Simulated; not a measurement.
## The energy per atom of Ga3Co (P4_2/mnm)

A reference phase for chemical potentials: Ga3Co (P4_2/mnm).

Calculated with an electronic-structure code; plane-wave PAW DFT, r2SCAN; relaxation of a reference phase for chemical potentials; PAW set soft_1.

## 1. Set-up

It takes space group P4_2/mnm (No. 136, tetragonal). Conventional cell: a = 6.181 Å, b = 6.181 Å, c = 6.394 Å, α = 90.00°, β = 90.00°, γ = 90.00°. Ga has 2 Co at 2.33 Å nearest. Nearest to Ga lie 3 Co at 2.35 to 2.46 Å. Nearest to Co lie 8 Ga at 2.33 to 2.46 Å. Farther neighbours are not listed.

## 2. Reference phase

Lattice and positions are set free, within the symmetry that the program keeps.

r2scan/input.yaml

```yaml
crystal:
  lattice:
    - [6.1807293, 0.0, 0.0]
    - [0.0, 6.1807293, 0.0]
    - [0.0, 0.0, 6.3940229]
  atoms:
    - { symbol: Ga, position: [0.5, 0.0, 0.0] }
    - { symbol: Ga, position: [0.5, 0.0, 0.5] }
    - { symbol: Ga, position: [0.0, 0.5, 0.0] }
    - { symbol: Ga, position: [0.0, 0.5, 0.5] }
    - { symbol: Ga, position: [0.65173663, 0.34826337, 0.74298508] }
    - { symbol: Ga, position: [0.84826337, 0.84826337, 0.75701492] }
    - { symbol: Ga, position: [0.15173663, 0.15173663, 0.75701492] }
    - { symbol: Ga, position: [0.34826337, 0.65173663, 0.74298508] }
    - { symbol: Ga, position: [0.34826337, 0.65173663, 0.25701492] }
    - { symbol: Ga, position: [0.65173663, 0.34826337, 0.25701492] }
    - { symbol: Ga, position: [0.84826337, 0.84826337, 0.24298508] }
    - { symbol: Ga, position: [0.15173663, 0.15173663, 0.24298508] }
    - { symbol: Co, position: [0.84409123, 0.15590877, 0.0] }
    - { symbol: Co, position: [0.65590877, 0.65590877, 0.5] }
    - { symbol: Co, position: [0.34409123, 0.34409123, 0.5] }
    - { symbol: Co, position: [0.15590877, 0.84409123, 0.0] }
basis:
  ecutwfc: 500
  xc_grid: 2
hamiltonian:
  xc: r2scan
  pseudopotentials: { kind: paw, paw: { folder: soft_1 } }
kpoints:
  mp_grid: { grid: [6, 6, 6] }
scf:
  occupations: { method: fermi_dirac, width: 0.05 }
  max_iter: 150
output:
  forces: true
  stress: true
relax:
  f_tol: 0.01
  max_steps: 60
  cell: {}
checkpoint:
  write: "../r2scan.run"
  compress: false
  write_wavefunctions: false
  write_every: 100000
```

The run is started by

```
$ dft run input.yaml --threads 4 --pin off --max-ram 6594MiB --backend cpu --events-out ev --progress --plain --runs-dir out
```

Numbers of over 12 decimals in the logs are rounded to 6 here.

The program printed:

```text
[... repeated set-up lines and file paths are left out, and long positions are rounded to six places ...]
Engine: dft, x86_64-unknown-linux-gnu
Pseudopotentials: kind: paw
Pseudopotential: Ga, paw, valence charge 13, recommended cutoff 500 eV (meta_gga), soft_1/Ga.paw
Pseudopotential: Co, paw, valence charge 17, recommended cutoff 500 eV (meta_gga), soft_1/Co.paw
Functional definition: r2SCAN
  parameter k0 = 0.174
  parameter k1 = 0.065
  parameter a1 = 4.9479
  exchange = r2scan_x(k0 = k0, k1 = k1, a1 = a1)
  correlation = r2scan_c
Crystal: 16 atoms, lattice volume = 244.261 Å³
Basis set: ecut = 500 eV, 6199 PW (Γ), exchange–correlation on 96×96×96 points (8 copies of the dense FFT grid, shifted against one another)
Bands: 135, of which v1, the nominal top of the filled ones, is band 112 counted from 1 (111 counted from 0)
Symmetry: 16 space group operations
Space group: P42/mnm (ITA 136), of the structure as read, at distance tolerance 6.3e-5 Å
k-points: 40 of 216
Non-local potential: Ga, projectors of the file, l = 0: 2, l = 1: 2, l = 2: 3, l = 3: 1
Non-local potential: Co, projectors of the file, l = 0: 3, l = 1: 2, l = 2: 3, l = 3: 1
PAW form: soft (Blöchl's): semilocal exchange-correlation on the pseudo side does not see the compensation charge
PAW frozen core: Ga, regenerated for the run's functional (the file was generated under x = pbe(κ = 0.804, μ = 0.219515), c = pbe(β = 0.066725))
PAW frozen core: Co, regenerated for the run's functional (the file was generated under x = pbe(κ = 0.804, μ = 0.219515), c = pbe(β = 0.066725))
PAW one-centre angular grid: Ga, 590 points (default); XC on 160 Gauss nodes
PAW one-centre angular grid: Co, 590 points (default); XC on 160 Gauss nodes
Initial density: superposition of atomic densities (chi_scale 0.1, normalization cell, long waves kept (reshape's long-wave potential 0.00 eV rms))
Initial wavefunctions: pseudopotential atomic-orbital guess
Functional: x = r2scan, c = r2scan; τ floored in thin density (d = 2e-4 eV/Å³)
SCF iter   1: F=—  HF=-66021.565796 eV  |F-HF|=—  |Δ(HF+E_count)|=         —  Δρ=1.79e-1  dr2=8.79e1  dr2_τ=9.77e-1  ethr=3.10e-3  ⟨swp⟩=5.9  Hψ=19108  notcnv=0  defer=42
preconditioner: auto → Kerker (q_TF=auto, 2.689 Å⁻¹)  [metal: Δε(μ)=0.044 eV  Ē_g=14.402 eV  σ=0.050 eV  W_gap=0.22  n_scr=80 (ndim 8)  ℏωp=32.9 eV  f_vac=0.000  D(μ)=3.09/eV (n_scr^D=18)]
SCF iter   2: F=—  HF=-66022.585408 eV  |F-HF|=—  |Δ(HF+E_count)|=    1.02e0  Δρ=2.41e-1  dr2=9.07e1  dr2_τ=1.01e0  ethr=3.10e-3  ⟨swp⟩=4.2  Hψ=12665  notcnv=0  defer=489
SCF iter   3: F=—  HF=-66013.809920 eV  |F-HF|=—  |Δ(HF+E_count)|=    8.78e0  Δρ=3.83e-2  dr2=5.30e0  dr2_τ=1.10e-1  ethr=3.10e-3  ⟨swp⟩=3.0  Hψ=11660  notcnv=0  defer=421
SCF iter   4: F=—  HF=-66012.768876 eV  |F-HF|=—  |Δ(HF+E_count)|=    1.04e0  Δρ=6.69e-2  dr2=6.70e0  dr2_τ=1.17e-1  ethr=2.37e-3  ⟨swp⟩=2.1  Hψ=6888  notcnv=0  defer=467
SCF iter   5: F=—  HF=-66012.614249 eV  |F-HF|=—  |Δ(HF+E_count)|=   1.55e-1  Δρ=2.79e-2  dr2=1.26e0  dr2_τ=1.01e-2  ethr=2.37e-3  ⟨swp⟩=3.0  Hψ=6403  notcnv=0  defer=467
SCF iter   6: F=—  HF=-66012.559569 eV  |F-HF|=—  |Δ(HF+E_count)|=   5.47e-2  Δρ=1.98e-2  dr2=8.80e-1  dr2_τ=6.91e-3  ethr=5.62e-4  ⟨swp⟩=4.0  Hψ=10019  notcnv=0  defer=468
SCF iter   7: F=—  HF=-66012.512533 eV  |F-HF|=—  |Δ(HF+E_count)|=   4.70e-2  Δρ=1.15e-2  dr2=2.86e-1  dr2_τ=1.54e-3  ethr=3.93e-4  ⟨swp⟩=2.0  Hψ=6610  notcnv=0  defer=468
SCF iter   8: F=—  HF=-66012.499252 eV  |F-HF|=—  |Δ(HF+E_count)|=   1.33e-2  Δρ=2.36e-3  dr2=1.87e-2  dr2_τ=1.65e-4  ethr=1.28e-4  ⟨swp⟩=2.0  Hψ=5799  notcnv=0  defer=468
SCF iter   9: F=—  HF=-66012.498134 eV  |F-HF|=—  |Δ(HF+E_count)|=   1.12e-3  Δρ=9.50e-4  dr2=2.32e-3  dr2_τ=1.50e-5  ethr=8.37e-6  ⟨swp⟩=1.7  Hψ=5247  notcnv=0  defer=468
SCF iter  10: F=—  HF=-66012.498003 eV  |F-HF|=—  |Δ(HF+E_count)|=   1.31e-4  Δρ=2.92e-4  dr2=1.78e-4  dr2_τ=8.61e-7  ethr=1.04e-6  ⟨swp⟩=2.6  Hψ=8766  notcnv=0  defer=468
SCF iter  11: F=—  HF=-66012.497969 eV  |F-HF|=—  |Δ(HF+E_count)|=   3.46e-5  Δρ=8.42e-5  dr2=2.14e-5  dr2_τ=1.19e-7  ethr=7.95e-8  ⟨swp⟩=2.0  Hψ=8454  notcnv=0  defer=468
SCF iter  12: F=—  HF=-66012.497978 eV  |F-HF|=—  |Δ(HF+E_count)|=   9.82e-6  Δρ=5.35e-5  dr2=6.50e-6  dr2_τ=3.51e-8  ethr=9.57e-9  ⟨swp⟩=2.0  Hψ=6388  notcnv=0  defer=468
SCF iter  13: F=—  HF=-66012.497979 eV  |F-HF|=—  |Δ(HF+E_count)|=   6.13e-7  Δρ=3.60e-5  dr2=2.57e-6  dr2_τ=1.62e-8  ethr=2.90e-9  ⟨swp⟩=2.0  Hψ=6336  notcnv=0  defer=468
SCF iter  14: F=—  HF=-66012.497979 eV  |F-HF|=—  |Δ(HF+E_count)|=   8.09e-8  Δρ=8.75e-6  dr2=2.76e-7  dr2_τ=1.45e-9  ethr=1.15e-9  ⟨swp⟩=2.0  Hψ=5775  notcnv=0  defer=468
SCF iter  15: F=-66012.497979 eV  HF=-66012.497979 eV  |F-HF|=3.11e-8  |Δ(HF+E_count)|=   2.16e-8  Δρ=4.63e-6  dr2=8.09e-8  dr2_τ=3.54e-10  ethr=4.46e-11  ⟨swp⟩=4.0  Hψ=18806  notcnv=0
SCF 1 converged in 15 iterations: F = -66012.497979 eV  dr2 = 8.09e-8
  greatest PAW one-centre occupation: 1.001 electrons in one spin orbital (limit 2), on the Co atom at site 15 (counted from 0), in its partial waves of l = 1
relax step   1: F+E_penalty+E_count = -66012.49797890 eV  Δ(F+E_penalty+E_count) = +0.000e0 eV  max|allowed force component| = 2.175e-2 eV/Å  Δτ_max = 0.0000 Å  P = +0.063 GPa  Ω = 244.261 Å³  (15 SCF iters, dr2 threshold 1.00e-7 eV, accepted)
[... the SCF cycles and remarks between the steps are left out from here to the last step ...]
relax step   2: F+E_penalty+E_count = -66012.49831396 eV  Δ(F+E_penalty+E_count) = -3.351e-4 eV  max|allowed force component| = 1.033e-2 eV/Å  Δτ_max = 0.0026 Å  P = +0.015 GPa  Ω = 244.422 Å³  energy of the carried Pulay correction = -8.570e-5 eV  (8 SCF iters, dr2 threshold 5.62e-8 eV, accepted)
relax step   3: F+E_penalty+E_count = -66012.49842160 eV  Δ(F+E_penalty+E_count) = -1.076e-4 eV  max|allowed force component| = 9.463e-4 eV/Å  Δτ_max = 0.0037 Å  P = +0.006 GPa  Ω = 244.499 Å³  energy of the carried Pulay correction = -1.267e-4 eV  (10 SCF iters, dr2 threshold 6.67e-9 eV, accepted)
Initial wavefunctions: pseudopotential atomic-orbital guess (no wavefunctions were taken with the density)
iter 1 solved again at ethr=7.02e-8 eV; its pass at ethr=3.10e-3 eV (dr2=1.57e-4 eV) is discarded
SCF iter   1: F=—  HF=-66012.498536 eV  |F-HF|=—  |Δ(HF+E_count)|=         —  Δρ=1.72e-5  dr2=1.88e-8  dr2_τ=1.36e-8  ethr=7.02e-8  ⟨swp⟩=3.6  Hψ=33696  notcnv=0
eigensolver tolerance schedule: the retry pair's looser diagonalisation over-reported the residual by 8370.06 of it (diagonalisation noise at 0.23 of the residual, at the tolerance the schedule requests for it); [...]
SCF iter   2: F=—  HF=-66012.498556 eV  |F-HF|=—  |Δ(HF+E_count)|=   1.99e-5  Δρ=8.87e-6  dr2=9.04e-9  dr2_τ=2.76e-8  ethr=8.39e-12  ⟨swp⟩=3.0  Hψ=11834  notcnv=0
SCF iter   3: F=—  HF=-66012.498558 eV  |F-HF|=—  |Δ(HF+E_count)|=   2.17e-6  Δρ=4.29e-6  dr2=3.15e-8  dr2_τ=7.97e-10  ethr=4.03e-12  ⟨swp⟩=2.0  Hψ=9929  notcnv=0  recentre
SCF iter   4: F=—  HF=-66012.498558 eV  |F-HF|=—  |Δ(HF+E_count)|=   2.55e-8  Δρ=1.26e-6  dr2=2.23e-9  dr2_τ=1.96e-10  ethr=4.03e-12  ⟨swp⟩=2.0  Hψ=9727  notcnv=0
SCF iter   5: F=—  HF=-66012.498558 eV  |F-HF|=—  |Δ(HF+E_count)|=   1.18e-8  Δρ=4.28e-7  dr2=2.27e-10  dr2_τ=3.00e-11  ethr=1.00e-12  ⟨swp⟩=2.0  Hψ=6824  notcnv=0
SCF iter   6: F=-66012.498558 eV  HF=-66012.498558 eV  |F-HF|=2.91e-11  |Δ(HF+E_count)|=   2.27e-9  Δρ=1.80e-7  dr2=7.18e-11  dr2_τ=1.31e-12  ethr=1.00e-12  ⟨swp⟩=4.0  Hψ=18358  notcnv=0
SCF 4 converged in 6 iterations: F = -66012.498558 eV  dr2 = 7.18e-11
relax step   4: F+E_penalty+E_count = -66012.49855842 eV  Δ(F+E_penalty+E_count) = -1.368e-4 eV  max|allowed force component| = 9.411e-4 eV/Å  Δτ_max = 0.0000 Å  P = +0.007 GPa  Ω = 244.499 Å³  stress off target by 1.07e-2 GPa  SCF on the basis re-selected at this cell (its energy is not comparable with the rows above)  (6 SCF iters)
basis re-selected at this cell: Δ(F+E_penalty+E_count) = -1.368e-4 eV, ΔP = +0.001 GPa vs the last step (what re-selecting the basis moved, of the pressure what is left beyond the Pulay correction that the steps carried, after the strain that the cell walked [...]
SCF converged after 6 iterations
Free energy (F): -66012.498558 eV
Harris-Foulkes:  -66012.498558 eV  (|F-HF|=2.91e-11)
Internal energy: -66012.472827 eV  (E = F + TS)
E sigma→0 (E₀):  -66012.485693 eV
Entropy (-TS):   -0.025732 eV (-1.608 meV/atom)
Fermi energy:    12.628430 eV
--- Per-component energies (eV) ---
  E_band       = -1578.695386
  E_kinetic    = 2523.710272
  E_local      = -29324.805555  (includes V_loc(G=0)·N_el)
  E_nonlocal   = 656.197881
  E_hartree    = 16546.639524
  E_xc         = -1041.594680
  E_vxc        = -1217.812882  (∫ρ·V_xc dr)
  E_paw        = -30409.334979  (= ΣΔE_a)
  E_vpaw       = -7386.396815  (= ΣTr[D̂ρ^β])
  E_aug_tail   = 0.000093  (compensation charges beyond the density's cutoff)
  E_vtau       = 77.131709  (kinetic-family band-sum trace: ∫τ·v_τ [+ j·A + Jᵃ·Aᵃ] dr)
  E_ewald      = -24954.267779
  E_core_change = -9.017605  (= ΣΔE_core)
  E_smearing   = -0.025732  (= −TS)
  E_closure    = -0.000000  (closes the sum)
  Σ components = -66012.498558   (vs F -66012.498558, Δ=0.00e0)
--- Forces (eV/Å), atoms counted from 1 ---
  atom   1  Ga    -0.00000000    -0.00000000     0.00000000
  atom   2  Ga     0.00000000    -0.00000000     0.00000000
  atom   3  Ga    -0.00000000    -0.00000000     0.00000000
  atom   4  Ga    -0.00000000    -0.00000000     0.00000000
  atom   5  Ga    -0.00007948     0.00007948     0.00094108
  atom   6  Ga     0.00007948     0.00007948    -0.00094108
  atom   7  Ga    -0.00007948    -0.00007948    -0.00094108
  atom   8  Ga     0.00007948    -0.00007948     0.00094108
  atom   9  Ga     0.00007948    -0.00007948    -0.00094108
  atom  10  Ga    -0.00007948     0.00007948    -0.00094108
  atom  11  Ga     0.00007948     0.00007948     0.00094108
  atom  12  Ga    -0.00007948    -0.00007948     0.00094108
  atom  13  Co    -0.00010741     0.00010741    -0.00000000
  atom  14  Co     0.00010741     0.00010741     0.00000000
  atom  15  Co    -0.00010741    -0.00010741    -0.00000000
  atom  16  Co     0.00010741    -0.00010741     0.00000000
  max |Σ_I F_I| component: 7.59e-18 eV/Å
--- Stress (GPa, compression-positive) ---
        0.004850      -0.000000      -0.000000
       -0.000000       0.004850      -0.000000
       -0.000000      -0.000000       0.010685
  P = ⅓ Tr σ = 0.0068 GPa (0.068 kbar)
--- Relaxed structure (3 steps of the walk, 3 accepted, 1 SCFs on fresh bases) ---
  F+E_penalty+E_count = -66012.49855842 eV   max|allowed force component| = 9.411e-4 eV/Å   (the final SCF, on the basis selected at the relaxed cell)
  cell:  # Å, volume = 244.4988 Å³
    - [6.178782, 0, 0]
    - [0, 6.178782, 0]
    - [0, 0, 6.404292]
  atoms:
    - { symbol: Ga, position: [0.5, 0, 0] }
    - { symbol: Ga, position: [0.5, 0, 0.500000] }
    - { symbol: Ga, position: [0, 0.5, 0] }
    - { symbol: Ga, position: [0, 0.5, 0.500000] }
    - { symbol: Ga, position: [0.652066, 0.347934, 0.742119] }
    - { symbol: Ga, position: [0.847934, 0.847934, 0.757881] }
    - { symbol: Ga, position: [0.152066, 0.152066, 0.757881] }
    - { symbol: Ga, position: [0.347934, 0.652066, 0.742119] }
    - { symbol: Ga, position: [0.347934, 0.652066, 0.257881] }
    - { symbol: Ga, position: [0.652066, 0.347934, 0.257881] }
    - { symbol: Ga, position: [0.847934, 0.847934, 0.242119] }
    - { symbol: Ga, position: [0.152066, 0.152066, 0.242119] }
    - { symbol: Co, position: [0.843981, 0.156019, 0] }
    - { symbol: Co, position: [0.656019, 0.656019, 0.500000] }
    - { symbol: Co, position: [0.343981, 0.343981, 0.500000] }
    - { symbol: Co, position: [0.156019, 0.843981, 0] }
```

The job ended after 1.8 min (4 threads of Intel Xeon Platinum 8488C (Sapphire Rapids), shared host; peak memory 2.2 GiB; 7 min of CPU time).

This run has no spin polarisation, although Co can carry a moment.

Step by step:

| step | energy less that of the first step (eV) | largest force component (eV/Å) | pressure (GPa) | volume (Å³) |
| --- | --- | --- | --- | --- |
| 1 | 0.0000 | 0.0217 | 0.06 | 244.26 |
| 2 | -0.0003 | 0.0103 | 0.02 | 244.42 |
| 3 | -0.0004 | 0.0009 | 0.01 | 244.50 |
| 4* | -0.0006 | 0.0009 | 0.01 | 244.50 |

Relaxation steps marked * repeat the geometry before them on a plane-wave basis chosen anew for their cell, so energy and pressure can jump there.

The run keeps the 16 symmetry operations that it works with, so distortions that break them were not tested.

| conventional cell, symmetrised | before | after | change |
| --- | --- | --- | --- |
| a (Å) | 6.181 | 6.179 | -0.0 % |
| b (Å) | 6.181 | 6.179 | -0.0 % |
| c (Å) | 6.394 | 6.404 | +0.2 % |
| volume (Å³/atom) | 15.27 | 15.28 | +0.1 % |

The relaxed structure:

```xyz
16
Lattice="6.1788 0.0000 0.0000 0.0000 6.1788 0.0000 0.0000 0.0000 6.4043" Properties=species:S:1:pos:R:3 pbc="T T T"
Ga    3.0894    0.0000    0.0000
Ga    3.0894    0.0000    3.2021
Ga    0.0000    3.0894    0.0000
Ga    0.0000    3.0894    3.2021
Ga    4.0290    2.1498    4.7527
Ga    5.2392    5.2392    4.8537
Ga    0.9396    0.9396    4.8537
Ga    2.1498    4.0290    4.7527
Ga    2.1498    4.0290    1.6515
Ga    4.0290    2.1498    1.6515
Ga    5.2392    5.2392    1.5506
Ga    0.9396    0.9396    1.5506
Co    5.2148    0.9640    0.0000
Co    4.0534    4.0534    3.2021
Co    2.1254    2.1254    3.2021
Co    0.9640    5.2148    0.0000
```

Numbers from this step:

- energy per atom on the program's zero: -4125.7804 eV

## 3. What came out

```
formation energy from Ga (alpha-Ga (Cmce)) and Co (hcp) : -0.196 eV/atom
volume per atom, start and end                          : 15.27 and 15.28 Å³
cell vectors at the end, lengths                        : 6.179, 6.179, 6.404 Å
```

In words: The cell grew by 0.1 % in volume. First to last step the energy falls by 0.001 eV, across changes of basis; the largest move, 0.006 Å, is that of Ga9 and 7 other atoms alike. The energy per atom is on the program's own zero and has a meaning only in differences between runs alike.

[Logs are printed without paths, hosts, clocks, repeated set-up lines and the standing remarks that a program may print on its own settings, such as how far it seeks lower states.]

[Elemental Th, Pa, Ac and Ra were run at their measured lattice, without relaxation.]

[Hosts, paths, dates, database ids (printed as entryN), source tags and the programs' standing remarks are cut or masked in the printed files.]
